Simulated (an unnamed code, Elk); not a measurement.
# Accuracy in the optics of GeSe2 (model structure)

Aim: to see which settings the spectrum of GeSe2 (model structure) depends on. The cell was made here by substitution or stacking, whether or not such a phase is known. The cell is first relaxed with the unnamed code.

Program: Elk 11.2.3 (patched build). Level of theory: DFT, LDA, all-electron APW+lo, Dirac cores, scalar-relativistic bands, independent-particle optical response without local fields. Results are calculated unless marked as measured.

### 1. The starting structure

The cell holds 3 atoms: 2 Se and 1 Ge. Cell: a = 3.639 Å, b = 3.639 Å, c = 29.636 Å, α = 90.0°, β = 90.0°, γ = 120.0°. All Sn replaced by Ge in a single layer of SnSe2. Vacuum lies along c. The height across the vacuum is the one that the program set for its solve, not the one typed.

### 2. Relaxation

Spectra hang on bond lengths, so the cell is first brought to its minimum.

This step: DFT, LDA, plane-wave PAW, default files, scalar-relativistic, relaxation (unnamed code).

Input file input.yaml:

```yaml
crystal:
  lattice:
    - [3.63905251, 0.0, 0.0]
    - [-1.81952625, 3.15151191, 0.0]
    - [0.0, 0.0, 19.055728]
  atoms:
    - { symbol: Se, position: [0.33333333, 0.66666667, 0.42343883] }
    - { symbol: Se, position: [0.66666667, 0.33333333, 0.57656117] }
    - { symbol: Ge, position: [0.0, 0.0, 0.5] }
  periodic: [true, true, false]
kpoints:
  mp_grid: { grid: [7, 7, 1] }
scf:
  occupations: { method: fermi_dirac, width: 0.05 }
hamiltonian:
  xc: lda
output:
  forces: true
  stress: true
relax:
  f_tol: 0.02
  max_steps: 50
  cell: {}
```

Run with:

```bash
> dft run input.yaml --threads 2 --pin off --max-ram 5120MiB --backend cpu --events-out ev --progress --plain --runs-dir out
```

Numbers of over 12 decimals in the logs are rounded to 6 here.

The program printed:

```text
[...]
F+E_penalty+E_count = -14982.51232074 eV   max|allowed force component| = 8.092e-4 eV/Å   (the final SCF, on the basis selected at the relaxed cell)
  cell:  # Å, volume = 318.2853 Å³
    - [3.521561, -2.7935492276940366e-9, 0]
    - [-1.760781, 3.049762, 0]
    - [0, 0, 29.635715]
  atoms:
    - { symbol: Se, position: [0.333333, 0.666667, 0.270380] }
    - { symbol: Se, position: [0.666667, 0.333333, 0.372619] }
    - { symbol: Ge, position: [0, 0, 0.321499] }
[key lines of the parts left out:]
SCF converged after 6 iterations
Free energy (F): -14982.512321 eV
Fermi energy:    -5.694022 eV
P = ½ c Tr σ = -0.0006 N/m
```

It took 10 s on 2 threads of Arm Neoverse V2, shared host; peak memory 0.51 GiB.

With the open boundary the program solves in a cell lengthened to 29.6 Å along the normal; volumes below are of that cell.

Relaxation path:

```csv
step,energy less that of the first step (eV),largest force component (eV/Å),volume (Å³)
1,0.0000,0.1779,339.88
2,-0.0449,0.5080,317.14
3,-0.0693,0.0826,320.73
4,-0.0710,0.0001,318.70
5,-0.0711,0.0006,318.29
6*,-0.0702,0.0008,318.29
```

Relaxation steps marked * repeat the geometry before them on a plane-wave basis chosen anew for their cell, so energy and pressure can jump there.

The run keeps the 12 symmetry operations that it works with, so distortions that break them were not tested.

```csv
cell as run,before,after,change
a (Å),3.639,3.522,-3.2 %
b (Å),3.639,3.522,-3.2 %
```

The atoms that moved most (Å, along periodic axes as changes of fractional coordinates times the final cell, across vacuum about the mean position):

```csv
atom,dx,dy,dz,length
Se1,0.000,0.000,-0.056,0.056
Se2,0.000,0.000,0.056,0.056
```

Final coordinates:

```
Se Ge
1.0
     3.52156    0.00000    0.00000
    -1.76078    3.04976    0.00000
     0.00000    0.00000   29.63572
Se Ge
2 1
Direct
  0.33333 0.66667 0.27038
  0.66667 0.33333 0.37262
  0.00000 0.00000 0.32150
```

The relaxation ends with a largest force component of 8.1e-4 eV/Å.

### 3. Ground state

The self-consistent density comes first; it also tells whether there is a gap, which decides the occupations and the need for a Drude term.

This step: DFT, LDA, all-electron APW+lo, Dirac cores, scalar-relativistic bands, ground state (Elk 11.2.3 (patched build)).

The cell differs from the one that the last finished run ended in (c 29.636 → 19.056 Å).

Input file elk.in:

```
tasks
  0
  120

xctype
  3

nempty
  11

lorbcnd
  .true.

rgkmax
  7.0

swidth
  0.0018375

maxscl
  100

epsengy
  1e-05

sppath
  './'

avec
  6.6547865128 -0.0000000053 0.0000000000
  -3.3273932519 5.7632141796 0.0000000000
  0.0000000000 0.0000000000 36.0101070254

atoms
  2
  'Se.in'
  2
  0.3333333333 0.6666666667 0.4204979742   0.000 0.000 0.000
  0.6666666667 0.3333333333 0.5795020258   0.000 0.000 0.000
  'Ge.in'
  1
  1.0000000000 0.0000000000 0.5000000000   0.000 0.000 0.000

ngridk
  11 11 1
```

Run with:

```bash
> OMP_NUM_THREADS=2 elk
```

The program printed:

```text
┌─────────────────────────┐
│ Elk code version 11.2.3 │
└─────────────────────────┘

All units are atomic (Hartree, Bohr, etc.)

┌─────────────────────────────────────────────────┐
│ Ground-state run starting from atomic densities │
└─────────────────────────────────────────────────┘

Lattice vectors :
   6.654786513     -0.5300000000E-08   0.000000000
  -3.327393252       5.763214180       0.000000000
   0.000000000       0.000000000       36.01010703

Reciprocal lattice vectors :
  0.9441603120      0.5451112093      -0.000000000
[...]
muffin-tins (core leakage)
  species : 1 (Se)
[...]
atom 2                    :    32.39803329     (  0.6607373387E-04)
  species : 2 (Ge)
   atom 1                    :    30.46236154     (  0.4012487741E-03)
 total in muffin-tins        :    95.25842813
 total calculated charge     :    99.99816062
 total charge                :    100.0000000
 error                       :   0.1839377242E-02

┌──────────────────────────────┐
│ Self-consistent loop stopped │
└──────────────────────────────┘

Warning : core states of species 2 leak from the muffin-tin :   0.4012487741E-03

Wrote STATE.OUT
[key lines of the parts left out:]
total energy                :     -6950.3631110753
```

Numbers from this step:

- total energy: -6950 Ha
- Fermi energy: -2.226 eV
- DOS at the Fermi level: 1.105 states/eV/cell

There are states at the Fermi level within the smearing, so the occupations stay smeared and the carriers get a Drude term.

### 4. Independent particles

With the density converged, the vertical transitions are summed over the zone.

This step: DFT, LDA, all-electron APW+lo, Dirac cores, scalar-relativistic bands, independent-particle optical response without local fields (Elk 11.2.3 (patched build)).

elk.in: that of step 3 with these lines changed.

```diff
@@ -1,4 +1,10 @@
 tasks
-  0
-  120
+  121
+
+optcomp
+  1 1
+  3 3
+
+intraband
+  .true.
 
@@ -17,9 +23,7 @@
 swidth
-  0.0018375
+  0.0055124
 
-maxscl
-  100
-
-epsengy
-  1e-05
+wplot
+  400 100 0
+  0.0 0.73499
```

Run with:

```bash
> OMP_NUM_THREADS=2 elk
```

The program printed:

```text
┌─────────────────────────────────┐
│ Elk code version 11.2.3 started │
└─────────────────────────────────┘

┌────────────────────┐
│ Current task : 121 │
└────────────────────┘
Info(checkmt): changed muffin-tin radius of species 1 (Se) from   2.4000 to   2.3707
Info(checkmt): changed muffin-tin radius of species 2 (Ge) from   2.4000 to   2.3707

Info(findsymcrys): atomic basis shift (lattice) :
   0.000000000       0.000000000      0.5000000000
See GEOMETRY.OUT for new atomic positions

Info(dielectric):
 dielectric tensor written to EPSILON_ij.OUT
 optical conductivity written to SIGMA_ij.OUT
 plasma frequency written to PLASMA_ij.OUT
 for components
  i = 1, j = 1
  i = 3, j = 3

┌──────────────────┐
│ Elk code stopped │
└──────────────────┘
```

The absorbance of the free sheet, E ∥ x has structure finer than the step of the table below, so its rows give means over 0.5 eV, whole bins alone (the curve runs from 0.300 to 18.2 eV). Peaks (eV: height): 3.65: 16.9, 4.50: 21.1, 5.40: 19.9, 8.75: 11.7.

Sum at mesh points, not converged in k. The absorbance of the free sheet, E ∥ x by photon energy; means over each step:

photon energy (eV), absorbance of the free sheet, E ∥ x (%) and a bar from the least value:
```
      1.0        2.1 
      1.5        3.0 ##
      2.0        5.4 ######
      2.5        7.9 ###########
      3.0       11.6 ##################
      3.5       14.2 #######################
      4.0       11.0 #################
      4.5       17.8 ##############################
      5.0       14.8 ########################
      5.5       17.8 ##############################
      6.0       14.4 #######################
      6.5       12.3 ####################
      7.0        8.3 ############
      7.5        8.4 ############
      8.0        7.9 ###########
      8.5        9.6 ##############
      9.0       10.1 ###############
      9.5        8.0 ###########
     10.0        6.4 ########
     10.5        5.8 #######
     11.0        5.2 ######
     11.5        5.4 ######
     12.0        5.5 #######
     12.5        4.4 ####
     13.0        4.8 #####
     13.5        4.8 #####
     14.0        3.7 ###
     14.5        3.2 ##
     15.0        3.0 ##
     15.5        2.8 #
     16.0        2.2 
     16.5        2.2 
     17.0        2.3 
     17.5        2.1
```

### 5. One more variant

In this try the input is made faulty on purpose, to show what that does.

elk.in: that of step 4 with these lines changed.

```diff
@@ -23,3 +23,3 @@
 swidth
-  0.0055124
+  0.0003675
```

Run with:

```bash
> OMP_NUM_THREADS=2 elk
```

The program printed:

```text
┌─────────────────────────────────┐
│ Elk code version 11.2.3 started │
└─────────────────────────────────┘

┌────────────────────┐
│ Current task : 121 │
└────────────────────┘
Info(checkmt): changed muffin-tin radius of species 1 (Se) from   2.4000 to   2.3707
Info(checkmt): changed muffin-tin radius of species 2 (Ge) from   2.4000 to   2.3707

Info(findsymcrys): atomic basis shift (lattice) :
   0.000000000       0.000000000      0.5000000000
See GEOMETRY.OUT for new atomic positions

Info(dielectric):
 dielectric tensor written to EPSILON_ij.OUT
 optical conductivity written to SIGMA_ij.OUT
 plasma frequency written to PLASMA_ij.OUT
 for components
  i = 1, j = 1
  i = 3, j = 3

┌──────────────────┐
│ Elk code stopped │
└──────────────────┘
```

The run finished. A setting was moved off its sound value on purpose, so it serves as a test and not as the result.

The fault put into the input: a broadening far under the mesh's level spacing.

The base run's input doesn't have this fault.

The absorbance of the free sheet has structure finer than the step of the table below, so its rows give means over 0.5 eV, whole bins alone (the curve runs from 0.300 to 18.2 eV). Peaks (eV: height): sound run 3.65: 16.9, 4.50: 21.1, 5.40: 19.9, 8.75: 11.7; this run 3.45: 28.8, 3.60: 35.3, 4.30: 38.3, 4.55: 30.7, 5.05: 31.4, 5.40: 35.8, 5.95: 34.2.

The runs together. Absorbance of the free sheet against photon energy; means over each step:

```csv
photon energy (eV),sound run (%),this run (%)
1.0,2.15,1.00
1.5,3.02,2.13
2.0,5.39,5.74
2.5,7.91,7.03
3.0,11.6,8.99
3.5,14.2,16.4
4.0,11.0,4.98
4.5,17.8,16.7
5.0,14.8,11.8
5.5,17.8,17.2
6.0,14.4,14.2
6.5,12.3,13.5
7.0,8.32,5.71
7.5,8.36,8.83
8.0,7.86,6.33
8.5,9.55,8.24
9.0,10.1,10.4
9.5,8.03,9.00
10.0,6.39,4.90
10.5,5.75,5.12
11.0,5.18,5.27
11.5,5.40,4.98
12.0,5.48,5.82
12.5,4.38,4.13
13.0,4.82,4.98
13.5,4.84,5.07
14.0,3.70,2.97
14.5,3.16,2.92
15.0,2.99,2.68
15.5,2.75,2.96
16.0,2.17,1.84
16.5,2.19,1.99
17.0,2.29,2.21
17.5,2.07,1.75
```

### 6. Outcome

The carriers' damping of 0.15 eV is typed, not computed; it shapes the response at the lowest energies. The curves end at 18 eV, about where the summed bands run out. In the base run the cell is 19.1 Å high, and the in-plane polarisability is (ε − 1) times that height over 4π; a run in another cell uses its own height. In the base run the sum runs over mesh points 0.19 Å⁻¹ apart with no interpolation, so peaks are partly noise of the mesh, and the Drude plasma energy, a sum over the Fermi surface, isn't converged. Besides steps told in other documents, this task had 2 runs with a known fault of program or setting; those not told in a step above aren't shown.

[Machine, clock and banner lines and Python warnings are left out of the logs.]

[Logs are printed without paths, hosts, clocks, repeated set-up lines and the standing remarks that a program may print on its own settings, such as how far it seeks lower states.]

[Hosts, paths, dates, database ids (printed as entryN), source tags and the programs' standing remarks are cut or masked in the printed files.]
